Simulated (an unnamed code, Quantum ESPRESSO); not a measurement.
# RbCl (Fm-3m): faulty phonon inputs, part 2 of 2

Wanted: the program's answer to mistakes in the inputs for RbCl (Fm-3m).

Quantum ESPRESSO 7.5; DFT PBE, scalar-relativistic, plane waves, PseudoDojo norm-conserving pseudopotentials.

So far. Step 3 (Linear response on the mesh): The acoustic modes at Γ come out as far as 1.0 cm⁻¹ from zero, where they should vanish, a small numerical error; the Born charges miss their sum rule by 4.5e-4 e, which is good.

The database entry behind the starting cell differs from later determinations by our own check (about 0.5 % short), so it need not match the best structure at ambient conditions.

## Step 4: Zone-centre response: a threshold far too loose

A fault is put into the input on purpose.

It starts from a fresh copy of the ground state of step 2.

ph.in

```
phonons
 &inputph
    prefix='x',
    outdir='./tmp',
    fildyn='b.dyn',
    tr2_ph=1.0d-04,
    epsil=.true.,
 /
0.000000000000 0.000000000000 0.000000000000
```

Command:

```sh
$ OMP_NUM_THREADS=1 mpirun -n 2 ph.x -nk 2 -in ph.in > ph.out
```

Output:

```text
[banners, grids, parts of the stress and lines that vanish by symmetry left out]
[banner, memory and clock lines left out]
Program PHONON v.7.5

     ./tmp/x.save/

     IMPORTANT: XC functional enforced from input :
     Exchange-correlation= PBE
                           (   1   4   3   4   0   0   0)
     Any further DFT definition will be discarded
     Please, verify this is what you really want

     G-vector sticks info

     Reading collected, re-writing distributed wavefunctions in ./tmp/

     Number and degeneracy of irreps per q-point
       N         xq(1)         xq(2)         xq(3)   N irreps
       1   0.000000000   0.000000000   0.000000000       2
        3   3

     Calculation of q =    0.0000000   0.0000000   0.0000000

     phonons

     bravais-lattice index     =            0
     lattice parameter (alat)  =       8.9487  a.u.
     unit-cell volume          =     506.7153 (a.u.)^3
     number of atoms/cell      =            2
     number of atomic types    =            2
     kinetic-energy cut-off    =      58.0000  Ry
     charge density cut-off    =     232.0000  Ry
     convergence threshold     =      1.0E-04
     beta                      =       0.7000
     number of iterations used =            4
     Exchange-correlation= PBE
                           (   1   4   3   4   0   0   0)

     celldm(1)=    8.94869  celldm(2)=    0.00000  celldm(3)=    0.00000
     celldm(4)=    0.00000  celldm(5)=    0.00000  celldm(6)=    0.00000

     crystal axes: (cart. coord. in units of alat)
               a(1) = ( -0.7071  0.0000  0.7071 )
               a(2) = (  0.0000  0.7071  0.7071 )
               a(3) = ( -0.7071  0.7071  0.0000 )

     reciprocal axes: (cart. coord. in units 2 pi/alat)
               b(1) = ( -0.7071 -0.7071  0.7071 )
               b(2) = (  0.7071  0.7071  0.7071 )
               b(3) = ( -0.7071  0.7071 -0.7071 )

     Atoms inside the unit cell:

     Cartesian axes

     site n.  atom      mass           positions (alat units)
        1  Rb     85.4678   tau(    1) = (    0.00000    0.00000    0.00000  )
        2  Cl     35.4500   tau(    2) = (   -0.70711    0.70711    0.70711  )

     Computing dynamical matrix for
                    q = (   0.0000000   0.0000000   0.0000000 )

     49 Sym.Ops. (with q -> -q+G )

     G cutoff =  470.5953  (  30395 G-vectors)     FFT grid: ( 45, 45, 45)
     number of k points=    16
                       cart. coord. in units 2pi/alat
        k(    1) = (   0.0000000   0.0000000   0.0000000), wk =   0.0092593
        k(    2) = (  -0.1178511   0.1178511  -0.1178511), wk =   0.0740741
        k(    3) = (  -0.2357023   0.2357023  -0.2357023), wk =   0.0740741
        [... further k-points left out ...]

     PseudoPot. # 1 for Rb read from file:
     ./pseudo/Rb.upf
     Pseudo is Norm-conserving + core correction, Zval =  9.0
     Using radial grid of 2296 points,  7 beta functions with:
                l(1) =   0
                l(2) =   0
                l(3) =   1
                l(4) =   1
                l(5) =   2
                l(6) =   2
                l(7) =   3

     PseudoPot. # 2 for Cl read from file:
     ./pseudo/Cl.upf
     Pseudo is Norm-conserving + core correction, Zval =  7.0
     Using radial grid of 1028 points,  6 beta functions with:
                l(1) =   0
                l(2) =   0
                l(3) =   1
                l(4) =   1
                l(5) =   2
                l(6) =   2

     Mode symmetry, O_h (m-3m)  point group:

     Electric field:
     Dielectric constant
     Born effective charges as d Force / d E

     Atomic displacements:
     There are    2 irreducible representations

     Representation     1      3 modes -  To be done

     Representation     2      3 modes -  To be done

     Alpha used in Ewald sum =   2.3000

     Electric Fields Calculation

      iter #   1   av.it.:   5.8
      thresh= 1.000E-02 alpha_mix =  0.700 |ddv_scf|^2 =  1.149E-07

     End of electric fields calculation

          Dielectric constant in cartesian axis

          (       2.530537702       0.000000000      -0.000000000 )
          (       0.000000000       2.530537702      -0.000000000 )
          (      -0.000000000      -0.000000000       2.530537702 )

          Effective charges (d Force / dE) in cartesian axis without acoustic sum rule applied (asr)

           atom    1  Rb    Mean Z*:       -2.41971
      Ex  (       -2.41971       -0.00000       -0.00000 )
      Ey  (       -0.00000       -2.41971       -0.00000 )
      Ez  (        0.00000        0.00000       -2.41971 )
           atom    2  Cl    Mean Z*:       -7.34405
      Ex  (       -7.34405       -0.00000        0.00000 )
      Ey  (       -0.00000       -7.34405        0.00000 )
      Ez  (        0.00000        0.00000       -7.34405 )

          Effective charges Sum: Mean:       -9.76376
             -9.76376       -0.00000        0.00000
             -0.00000       -9.76376        0.00000
              0.00000       -0.00000       -9.76376

          Effective charges (d Force / dE) in cartesian axis with asr applied:
           atom    1  Rb    Mean Z*:        2.46217
      E*x (        2.46217       -0.00000       -0.00000 )
      E*y (        0.00000        2.46217       -0.00000 )
      E*z (       -0.00000        0.00000        2.46217 )
           atom    2  Cl    Mean Z*:       -2.46217
      E*x (       -2.46217        0.00000        0.00000 )
      E*y (       -0.00000       -2.46217        0.00000 )
      E*z (        0.00000       -0.00000       -2.46217 )

     Representation #   1 modes #   1   2   3

     Self-consistent Calculation

      iter #   1   av.it.:   5.9
      thresh= 1.000E-02 alpha_mix =  0.700 |ddv_scf|^2 =  2.173E-07

     End of self-consistent calculation

     Convergence has been achieved

     Representation #   2 modes #   4   5   6

     Self-consistent Calculation

      iter #   1   av.it.:   6.0
      thresh= 1.000E-02 alpha_mix =  0.700 |ddv_scf|^2 =  2.409E-07

     End of self-consistent calculation

     Convergence has been achieved

     Number of q in the star =    1
     List of q in the star:
          1   0.000000000   0.000000000   0.000000000

          Dielectric constant in cartesian axis

          (       2.530537702       0.000000000      -0.000000000 )
          (       0.000000000       2.530537702      -0.000000000 )
          (      -0.000000000      -0.000000000       2.530537702 )

          Effective charges (d Force / dE) in cartesian axis without acoustic sum rule applied (asr)

           atom    1  Rb    Mean Z*:       -2.41971
      Ex  (       -2.41971       -0.00000       -0.00000 )
      Ey  (       -0.00000       -2.41971       -0.00000 )
      Ez  (        0.00000        0.00000       -2.41971 )
           atom    2  Cl    Mean Z*:       -7.34405
      Ex  (       -7.34405       -0.00000        0.00000 )
      Ey  (       -0.00000       -7.34405        0.00000 )
      Ez  (        0.00000        0.00000       -7.34405 )

          Effective charges Sum: Mean:       -9.76376
             -9.76376       -0.00000        0.00000
             -0.00000       -9.76376        0.00000
              0.00000       -0.00000       -9.76376

          Effective charges (d Force / dE) in cartesian axis with asr applied:
           atom    1  Rb    Mean Z*:        2.46217
      E*x (        2.46217       -0.00000       -0.00000 )
      E*y (        0.00000        2.46217       -0.00000 )
      E*z (       -0.00000        0.00000        2.46217 )
           atom    2  Cl    Mean Z*:       -2.46217
      E*x (       -2.46217        0.00000        0.00000 )
      E*y (       -0.00000       -2.46217        0.00000 )
      E*z (        0.00000       -0.00000       -2.46217 )

     Diagonalizing the dynamical matrix

     q = (    0.000000000   0.000000000   0.000000000 )

 **************************************************************************
     freq (    1) =     -61.258880 [THz] =   -2043.376288 [cm-1]
     freq (    2) =     -61.258880 [THz] =   -2043.376288 [cm-1]
     freq (    3) =     -61.258880 [THz] =   -2043.376288 [cm-1]
     freq (    4) =     -41.115134 [THz] =   -1371.453240 [cm-1]
     freq (    5) =     -41.115134 [THz] =   -1371.453240 [cm-1]
     freq (    6) =     -41.115134 [THz] =   -1371.453240 [cm-1]
 **************************************************************************

     Mode symmetry, O_h (m-3m)  point group:

     freq (   1-   3) =      -2043.4  [cm-1]   --> T_1u G_15  G_4- I
     freq (   4-   6) =      -1371.5  [cm-1]   --> T_1u G_15  G_4- I
```

Hardware: 2 MPI ranks of Intel Xeon Platinum 8375C at 2.90GHz (Ice Lake), shared host.

The program raised no error, yet the settings are not those of a careful run.

The fault: a threshold far too loose; the modes run from -2043 to -1371 cm⁻¹, where the sound run has -1 to 102 cm⁻¹.

The self-consistent response stops after a few iterations; the threshold belongs many orders lower.

## Step 5: Self-consistent run for the response: Gamma-only wave functions

A fault is put into the input on purpose.

scf.in

```
 &control
    calculation='scf',
    prefix='x',
    outdir='./tmp',
    pseudo_dir='./pseudo',
    tprnfor=.true.,
    tstress=.true.,
 /
 &system
    ibrav=0,
    nat=2,
    ntyp=2,
    ecutwfc=58.0,
    occupations='fixed',
    nbnd=10,
 /
 &electrons
    conv_thr=1.0d-10,
    mixing_beta=0.7,
    electron_maxstep=60,
 /
ATOMIC_SPECIES
 Rb     85.4678  Rb.upf
 Cl     35.4500  Cl.upf
CELL_PARAMETERS angstrom
    -3.348465325    0.000000000    3.348465325
     0.000000000    3.348465325    3.348465325
    -3.348465325    3.348465325    0.000000000
ATOMIC_POSITIONS crystal
 Rb     0.000000000   0.000000000   0.000000000
 Cl     0.500000000   0.500000000   0.500000000
K_POINTS gamma
```

Command:

```sh
$ OMP_NUM_THREADS=1 mpirun -n 2 pw.x -nk 1 -in scf.in > scf.out
```

Output:

```text
[banners, grids, parts of the stress and lines that vanish by symmetry left out]
[banner, memory and clock lines left out]
Program PWSCF v.7.5

[...]
kinetic-energy cutoff     =      58.0000  Ry
     charge density cutoff     =     232.0000  Ry
     scf convergence threshold =      1.0E-10
[...]
Exchange-correlation= PBE
                           (   1   4   3   4   0   0   0)
[...]
48 Sym. Ops., with inversion, found
[...]
number of k points=     1
[...]
End of self-consistent calculation
[...]
highest occupied, lowest unoccupied level (ev):     1.6435    5.6519
!    total energy              =     -86.92767335 Ry
[...]
convergence has been achieved in   9 iterations
[...]
atom    1 type  1   force =    -0.00000000   -0.00000000    0.00000000
     atom    2 type  2   force =     0.00000000   -0.00000000   -0.00000000
     Total force =     0.000000     Total SCF correction =     0.000002
[...]
total   stress  (Ry/bohr**3)                   (kbar)     P=       86.13
[...]
XML data file, charge density, pseudopotentials, collected wavefunctions
```

The program raised no error, yet the settings are not those of a careful run.

The fault: Gamma-only wave functions; the pressure is 8.613 GPa against -0.01200 GPa in the sound run.

ph.x needs complex wavefunctions on a k mesh.

## Step 6: Linear response at Γ: Gamma-only wave functions

The response is run on the faulty ground state of the step before.

It starts from a fresh copy of the ground state of step 5.

ph.in: that of step 4 with these lines changed.

```diff
@@ -5,4 +5,5 @@
     fildyn='b.dyn',
-    tr2_ph=1.0d-04,
+    tr2_ph=1.0d-18,
     epsil=.true.,
+    niter_ph=50,
  /
```

Command:

```sh
$ OMP_NUM_THREADS=1 mpirun -n 2 ph.x -nk 1 -in ph.in > ph.out
```

Output:

```text
[banner, memory and clock lines left out]
Program PHONON v.7.5

     ./tmp/x.save/

     IMPORTANT: XC functional enforced from input :
     Exchange-correlation= PBE
                           (   1   4   3   4   0   0   0)
     Any further DFT definition will be discarded
     Please, verify this is what you really want

     Reading collected, re-writing distributed wavefunctions in ./tmp/

 %%%%%%%%%%%%%%%%%%%%%%%%%%%%%%%%%%%%%%%%%%%%%%%%%%%%%%%%%%%%%%%%%%%%%%%%%%%%%%
     Error in routine phq_readin (1):
     cannot start from pw.x data file using Gamma-point tricks
 %%%%%%%%%%%%%%%%%%%%%%%%%%%%%%%%%%%%%%%%%%%%%%%%%%%%%%%%%%%%%%%%%%%%%%%%%%%%%%

     stopping ...
```

The program refused the input: “Error in routine phq_readin (1): cannot start from pw.x data file using Gamma-point tricks”.

The fault: Gamma-only wave functions.

ph.x needs complex wavefunctions on a k mesh.

## Step 7: Outcome

| Property | Result |
| --- | --- |
| A threshold far too loose (ph.x) | ran to the end; the modes run from -2043 to -1371 cm⁻¹, where the sound run has -1 to 102 cm⁻¹ |
| Gamma-only wave functions (pw.x) | ran to the end; the pressure is 8.613 GPa against -0.01200 GPa in the sound run |
| Gamma-only wave functions (ph.x) | refused: Error in routine phq_readin (1): cannot start from pw.x data file using Gamma-point tricks |

What this shows: An error message ends the chain for Gamma-only wave functions. It runs on without an error for a threshold far too loose; there the results, not the exit status, have to be read.

[Host names and launcher messages were left out of these logs when they were recorded.]

[Logs are printed without paths, hosts, clocks, repeated set-up lines and the standing remarks that a program may print on its own settings, such as how far it seeks lower states.]

[Hosts, paths, dates, database ids (printed as entryN), source tags and the programs' standing remarks are cut or masked in the printed files.]
